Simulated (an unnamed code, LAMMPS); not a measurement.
**Relaxing a frame of liquid ZrO2 from 3073 K (126 atoms)**

Aim: bring a frame of liquid ZrO2 from 3073 K (126 atoms) to a nearby minimum of the energy and see what moves.

Main program and level: unnamed code; Kohn-Sham DFT, PBE, PAW (set soft_2), plane waves.

## 1. Set-up

The cell holds 126 atoms: 84 O and 42 Zr. Its edges and angles: a = 12.282 Å, b = 12.282 Å, c = 12.282 Å, α = 90.0°, β = 90.0°, γ = 90.0°. 126 atoms (84 O, 42 Zr) placed at random at 4.46 g/cm³, melted at 4500 K for 20 ps at fixed volume with the Morse and Coulomb pair potential with partial charges (Pedone, Malavasi, Menziani, Cormack and Segre, J. Phys. Chem. B 110, 11780 (2006)). Snapshot at the end of a hold of 20 ps at 3073 K and zero pressure.

What the set-up can't give: The network of bonds at the start is that of the classical potential that made the cell. Only the Γ point is sampled, in a cell whose shortest periodic width is 12 Å.

## 2. Single point at the start

A single point comes first, to see the forces before anything moves.

Contents of input.yaml:

```yaml
crystal:
  lattice:
    - [12.28163, 0.0, 0.0]
    - [0.0, 12.28163, 0.0]
    - [0.0, 0.0, 12.28163]
  atoms:
    - { symbol: O, position: [0.05788, 0.51539, 0.82184] }
    - { symbol: O, position: [0.72915, 0.49771, 0.9372] }
    - { symbol: O, position: [0.41887, 0.3433, 0.6855] }
    - { symbol: O, position: [0.85943, 0.70711, 0.49919] }
    [... 116 atom lines left out ...]
    - { symbol: Zr, position: [0.82989, 0.51635, 0.36262] }
    - { symbol: Zr, position: [0.71218, 0.82332, 0.67937] }
    - { symbol: Zr, position: [0.10315, 0.92669, 0.04348] }
    - { symbol: Zr, position: [0.6752, 0.2829, 0.38253] }
    - { symbol: Zr, position: [0.1002, 0.13616, 0.24123] }
    - { symbol: Zr, position: [0.92934, 0.13372, 0.99126] }
kpoints:
  mp_grid: { grid: [1, 1, 1] }
hamiltonian:
  xc: pbe
scf:
  occupations: { method: gaussian, width: 0.025 }
output:
  forces: true
  stress: true
  populations: true
  dos:
    method: { smearing: { sigma: 0.1 } }
    de: 0.1
    projected: { site_lists: { O: [O], Zr: [Zr] } }
  eigenvalues: true
```

Run with:

```sh
$ dft run input.yaml --threads 4 --pin off --max-ram 8192MiB --backend cpu --events-out ev --progress --plain --runs-dir out
```

Wall time 1.9 min (4 threads of Arm Neoverse N1, shared host); peak memory 3.1 GiB; 7.3 min of CPU time.

The run gave:

* free energy: -223549.2769 eV
* free energy per atom: -1774.2006 eV/atom
* SCF cycles: 12
* pressure: -6.772 GPa
* r.m.s. force component: 1.488 eV/Å
* longest force: 6.662 eV/Å
* Fermi energy: 9.423 eV
* gap (highest filled to lowest empty level): 1.259 eV
* spilling of the projection: 0.004669

The r.m.s. force component of 1.5 eV/Å and the pressure of -6.8 GPa set the starting point.

Neighbours are counted within 2.88 Å (O-Zr).

Length of the force by element and coordination:

| element | coordination | atoms | mean length of the force (eV/Å) | spread | least | most |
| --- | --- | --- | --- | --- | --- | --- |
| O | all | 84 | 1.90 | 0.951 | 0.275 | 5.98 |
| O | 2 | 7 | 2.18 | 1.19 | 0.642 | 3.87 |
| O | 3 | 66 | 1.88 | 0.795 | 0.275 | 4.07 |
| O | 4 | 11 | 1.84 | 1.47 | 0.493 | 5.98 |
| Zr | all | 42 | 3.02 | 1.34 | 0.804 | 6.66 |
| Zr | 5 | 5 | 3.02 | 0.953 | 1.94 | 4.50 |
| Zr | 6 | 28 | 3.01 | 1.43 | 1.23 | 6.66 |
| Zr | 7 | 9 | 3.04 | 1.21 | 0.804 | 5.35 |

## 3. Relaxation

With the cell held, the atoms are moved downhill towards a nearby minimum.

input.yaml, the sections that differ from step 2:

```yaml
output:
  forces: true
relax:
  f_tol: 0.05
  max_steps: 200
# crystal, kpoints, hamiltonian, scf: as in step 2
```

Elapsed: 19 min, on 4 threads; peak memory 3.1 GiB; 74 min of CPU time.

Relaxation path:

| step | energy less that of the first step (eV) | largest force component (eV/Å) |
| --- | --- | --- |
| 1 | 0.0000 | 6.3266 |
| 2 | -17.2762 | 2.3174 |
| 3 | -24.3529 | 1.3464 |
| 4 | -27.9381 | 1.1598 |
| 5 | -29.9520 | 0.5654 |
| 6 | -31.0586 | 0.4268 |
| 7 | -31.9633 | 0.4026 |
| 8 | -32.7618 | 0.4079 |
| 9 | -33.1130 | 0.7355 |
| 10 | -33.5379 | 0.4048 |
| 11 | -33.7039 | 0.4946 |
| 12 | -33.9412 | 0.1384 |
| 13 | -33.9851 | 0.1742 |
| 14 | -34.0044 | 0.1271 |
| 15 | -34.0151 | 0.3138 |
| 16 | -34.0651 | 0.1144 |
| 17 | -34.0614 | 0.1771 |
| 18 | -34.0854 | 0.0673 |
| 19 | -34.0929 | 0.0843 |
| 20 | -34.0985 | 0.0411 |

Relaxation step 17 was tried and not accepted.

The atoms that moved most (Å):

| atom | dx | dy | dz | length |
| --- | --- | --- | --- | --- |
| Zr103 | -0.476 | 0.761 | 0.433 | 0.997 |
| O33 | -0.661 | 0.049 | 0.728 | 0.984 |
| O39 | -0.095 | 0.640 | -0.717 | 0.965 |
| O9 | 0.250 | 0.634 | -0.651 | 0.943 |
| O81 | -0.291 | -0.672 | -0.577 | 0.932 |
| O48 | -0.218 | 0.070 | -0.897 | 0.926 |
| O31 | 0.028 | -0.869 | -0.183 | 0.889 |
| Zr89 | -0.266 | 0.386 | -0.716 | 0.856 |

The relaxation changed the energy by -271 meV/atom, and atoms moved by 0.49 Å r.m.s., 1.00 Å at most.

## 4. Local order after relaxation

Bonds before and after, by the cutoffs listed below:

| pair | bonds before | bonds after | mean before (Å) | mean after (Å) | spread before (Å) | spread after (Å) |
| --- | --- | --- | --- | --- | --- | --- |
| O-Zr | 255 | 250 | 2.217 | 2.156 | 0.209 | 0.123 |

Density 4.64 g/cm³, 14.70 Å³ an atom.

Pair distribution functions g(r), in bins of 0.1 Å:

| r (Å) | total | O-O | O-Zr | Zr-Zr |
| --- | --- | --- | --- | --- |
| 1.85 | 0.00 | 0.00 | 0.00 | 0.00 |
| 1.95 | 0.48 | 0.00 | 1.08 | 0.00 |
| 2.05 | 3.52 | 0.00 | 7.92 | 0.00 |
| 2.15 | 3.43 | 0.00 | 7.71 | 0.00 |
| 2.25 | 1.77 | 0.00 | 3.99 | 0.00 |
| 2.35 | 0.51 | 0.00 | 1.15 | 0.00 |
| 2.45 | 0.24 | 0.00 | 0.55 | 0.00 |
| 2.55 | 0.66 | 1.35 | 0.13 | 0.00 |
| 2.65 | 1.24 | 2.68 | 0.12 | 0.00 |
| 2.75 | 0.98 | 2.21 | 0.00 | 0.00 |
| 2.85 | 1.32 | 2.77 | 0.20 | 0.00 |
| 2.95 | 1.04 | 2.24 | 0.09 | 0.00 |
| 3.05 | 1.13 | 2.15 | 0.40 | 0.00 |
| 3.15 | 0.65 | 1.18 | 0.21 | 0.34 |
| 3.25 | 0.90 | 1.14 | 0.28 | 2.37 |
| 3.35 | 0.97 | 1.08 | 0.26 | 3.41 |
| 3.45 | 1.00 | 1.06 | 0.46 | 2.94 |
| 3.55 | 0.66 | 0.50 | 0.36 | 2.51 |
| 3.65 | 0.84 | 1.07 | 0.47 | 1.40 |
| 3.75 | 0.95 | 0.83 | 0.86 | 1.78 |
| 3.85 | 1.05 | 0.70 | 1.01 | 2.60 |
| 3.95 | 1.21 | 0.80 | 1.39 | 2.15 |
| 4.05 | 1.09 | 0.97 | 0.99 | 1.94 |
| 4.15 | 0.98 | 0.95 | 0.97 | 1.17 |
| 4.25 | 0.98 | 1.00 | 1.11 | 0.37 |
| 4.35 | 0.88 | 0.75 | 1.13 | 0.35 |
| 4.45 | 0.81 | 0.47 | 1.31 | 0.17 |
| 4.55 | 0.94 | 0.48 | 1.58 | 0.24 |
| 4.65 | 1.06 | 0.58 | 1.72 | 0.39 |
| 4.75 | 0.93 | 0.70 | 1.33 | 0.22 |
| 4.85 | 1.03 | 0.82 | 1.38 | 0.50 |
| 4.95 | 1.07 | 0.94 | 1.31 | 0.61 |
| 5.05 | 0.97 | 1.00 | 1.06 | 0.52 |
| 5.15 | 1.04 | 1.23 | 0.95 | 0.69 |
| 5.25 | 0.98 | 1.20 | 0.89 | 0.48 |
| 5.35 | 1.12 | 1.28 | 1.02 | 0.87 |
| 5.45 | 1.14 | 1.28 | 1.02 | 1.07 |
| 5.55 | 1.07 | 1.34 | 0.90 | 0.65 |
| 5.65 | 0.94 | 1.09 | 0.86 | 0.63 |
| 5.75 | 1.06 | 1.14 | 0.99 | 1.06 |
| 5.85 | 1.05 | 1.26 | 0.82 | 1.18 |
| 5.95 | 0.94 | 1.02 | 0.73 | 1.42 |
| 6.05 | 0.93 | 0.94 | 0.76 | 1.60 |

Bonds by pair of elements; cutoffs follow the first minimum of g(r), held within bounds set by covalent radii, and pairs that aren't listed don't count as bonded:

| pair A-B | cutoff (Å) | bonds | mean length (Å) | spread (Å) | shortest (Å) | B about A | A about B |
| --- | --- | --- | --- | --- | --- | --- | --- |
| O-Zr | 2.82 | 250 | 2.16 | 0.123 | 1.91 | 2.98 | 5.95 |

How many atoms have how many bonded neighbours:

| element | mean | 2 | 3 | 4 | 5 | 6 | 7 |
| --- | --- | --- | --- | --- | --- | --- | --- |
| O | 2.98 | 9 | 68 | 7 | 0 | 0 | 0 |
| Zr | 5.95 | 0 | 0 | 0 | 7 | 30 | 5 |

Bond angles (no mean is given where the spread exceeds 20°):

| angle | count | mean (°) | spread (°) |
| --- | --- | --- | --- |
| O-Zr-O | 625 | - | - |
| Zr-O-Zr | 255 | 115 | 17.7 |

Bond length by coordination (bonds to H left out):

| element | coordination | atoms | mean bond length (Å) |
| --- | --- | --- | --- |
| O | 2 | 9 | 2.02 |
| O | 3 | 68 | 2.15 |
| O | 4 | 7 | 2.27 |
| Zr | 5 | 7 | 2.10 |
| Zr | 6 | 30 | 2.15 |
| Zr | 7 | 5 | 2.23 |

First main peaks of g(r), for some of the pairs, lie near 2.1 Å (O-Zr) and 3.4 Å (Zr-Zr). Counting bonds as in the table, 81 % of O atoms have 3 and 71 % of Zr atoms have 6 bonded neighbours. Bonds at O atoms with 2 neighbours average 2.02 Å, against 2.27 Å at those with 4.

## 5. Single point at the relaxed geometry

One more single point at the end of the walk gives the fuller output and checks the residual forces.

Contents of input.yaml:

```yaml
crystal:
  lattice:
    - [12.28163, 0.0, 0.0]
    - [0.0, 12.28163, 0.0]
    - [0.0, 0.0, 12.28163]
  atoms:
    - { symbol: O, position: [0.02553, 0.48536, 0.80196] }
    - { symbol: O, position: [0.72577, 0.49404, 0.95853] }
    - { symbol: O, position: [0.40111, 0.375, 0.64832] }
    - { symbol: O, position: [0.838, 0.72767, 0.53594] }
    [... 116 atom lines left out ...]
    - { symbol: Zr, position: [0.83176, 0.47102, 0.36047] }
    - { symbol: Zr, position: [0.73962, 0.77642, 0.67292] }
    - { symbol: Zr, position: [0.14388, 0.92018, 0.04135] }
    - { symbol: Zr, position: [0.65782, 0.2793, 0.39961] }
    - { symbol: Zr, position: [0.08813, 0.14067, 0.21169] }
    - { symbol: Zr, position: [0.93025, 0.11654, 0.98955] }
kpoints:
  mp_grid: { grid: [1, 1, 1] }
hamiltonian:
  xc: pbe
scf:
  occupations: { method: gaussian, width: 0.025 }
output:
  forces: true
  stress: true
  populations: true
  dos:
    method: { smearing: { sigma: 0.15 } }
    de: 0.1
    projected: { site_lists: { O: [O], Zr: [Zr] } }
  eigenvalues: true
  write_density: true
  write_potential: true
  volumetric_format: npy
```

Wall time 2 min (4 threads); peak memory 3.1 GiB.

The program notes that the exchange-correlation potential is rough where the density is thin.

Read from the output:

| Property | Result |
| --- | --- |
| free energy | -223583.3754 eV |
| free energy per atom | -1774.4712 eV/atom |
| SCF cycles | 10 |
| pressure | -4.672 GPa |
| r.m.s. force component | 0.01109 eV/Å |
| longest force | 0.04641 eV/Å |
| Fermi energy | 9.011 eV |
| gap (highest filled to lowest empty level) | 3.467 eV |
| spilling of the projection | 0.004489 |

Löwdin charges by element and coordination (they lack the spilled electrons, 0.036 e an atom on average):

| element | coordination | atoms | mean charge (e) | spread | least | most |
| --- | --- | --- | --- | --- | --- | --- |
| O | all | 84 | -0.680 | 0.0312 | -0.762 | -0.601 |
| O | 2 | 9 | -0.652 | 0.0396 | -0.728 | -0.601 |
| O | 3 | 68 | -0.680 | 0.0262 | -0.752 | -0.607 |
| O | 4 | 7 | -0.716 | 0.0261 | -0.762 | -0.686 |
| Zr | all | 42 | 1.47 | 0.0286 | 1.40 | 1.53 |
| Zr | 5 | 7 | 1.48 | 0.0124 | 1.46 | 1.50 |
| Zr | 6 | 30 | 1.46 | 0.0299 | 1.40 | 1.53 |
| Zr | 7 | 5 | 1.48 | 0.0281 | 1.45 | 1.52 |

Density of states as counts of states in windows of 1 eV (from the Fermi level), total and the larger projections:

| from (eV) | to (eV) | total | O p | Zr d |
| --- | --- | --- | --- | --- |
| -14 | -7 | 0.0 | 0.0 | 0.0 |
| -7 | -6 | 16.2 | 11.0 | 4.3 |
| -6 | -5 | 116.4 | 81.4 | 29.8 |
| -5 | -4 | 117.5 | 90.0 | 22.0 |
| -4 | -3 | 123.7 | 105.6 | 13.0 |
| -3 | -2 | 117.4 | 107.9 | 6.5 |
| -2 | -1 | 12.7 | 11.9 | 0.5 |
| -1 | 1 | 0.0 | 0.0 | 0.0 |
| 1 | 2 | 15.1 | 1.5 | 12.7 |
| 2 | 3 | 96.0 | 10.7 | 79.2 |
| 3 | 4 | 103.4 | 15.6 | 78.8 |

Between -26 and -14 eV lie 168 more states.

The stored curve holds about 672 of the 1008 electrons; the rest, give or take the few that broadening carries across the Fermi level, lie in deeper levels below its range.

The levels nearest the highest filled one (over half full), pooled over k-points and spins:

| level less the highest filled one (eV) | occupation |
| --- | --- |
| -0.307 | 2 |
| -0.258 | 2 |
| -0.181 | 2 |
| -0.0847 | 2 |
| -0.0411 | 2 |
| 0 | 2 |
| 3.47 | 0 |
| 3.51 | 0 |
| 3.53 | 0 |
| 3.55 | 0 |
| 3.60 | 0 |
| 3.66 | 0 |

Mean Löwdin charges: O -0.68, Zr +1.47 e (they miss 0.45 % of the electrons, so they add up to more than the cell's charge). The largest share in the top eV of filled states is O p (94 % of the projected weight), and in the lowest eV of empty states Zr d (85 % of the projected weight).

1 further run on a deliberately doubtful input is not shown.

## 6. Outcome

| Quantity | Value |
| --- | --- |
| energy change in the relaxation | -270.6 meV/atom |
| r.m.s. displacement | 0.486 Å |
| largest displacement | 0.997 Å |
| free energy per atom | -1774.4712 eV/atom |
| pressure | -4.672 GPa |
| r.m.s. force component | 0.01109 eV/Å |
| gap (highest filled to lowest empty level) | 3.467 eV |
| wall time of the 3 DFT runs | 23 min |

Relaxation lowers the energy by 271 meV/atom and moves atoms by 0.49 Å r.m.s.; the r.m.s. force component goes from 1.5 to 0.011 eV/Å, the pressure goes from -6.8 to -4.7 GPa, and the gap from 1.26 to 3.47 eV. By the final cutoffs 17 of 255 bonded pairs parted and 12 joined. From the first step to the last the energy fell by 34.098 eV, and the largest move was 1.00 Å (Zr103, with 1 other atom within 2 % of it). The O-Zr bonds go from 2.217 Å (spread 0.209) to 2.156 Å (spread 0.123), and their number from 255 to 250. Counting bonds as in the table, 81 % of O atoms have 3 and 71 % of Zr atoms have 6 bonded neighbours. Between filled and empty levels lie 3.47 eV (at Γ alone); a semilocal functional tends to put such gaps too low. In a disordered cell it changes from sample to sample and from frame to frame.

What to keep in mind: The starting topology of bonds comes from the classical model; in DFT 17 of its 255 bonded pairs passed out of the cutoffs and 12 came within them. The pressure of -4.7 GPa means that a free cell would contract at this level.

[Logs are printed without paths, hosts, clocks, repeated set-up lines and the standing remarks that a program may print on its own settings, such as how far it seeks lower states.]

[Hosts, paths, dates, database ids (printed as entryN), source tags and the programs' standing remarks are cut or masked in the printed files.]
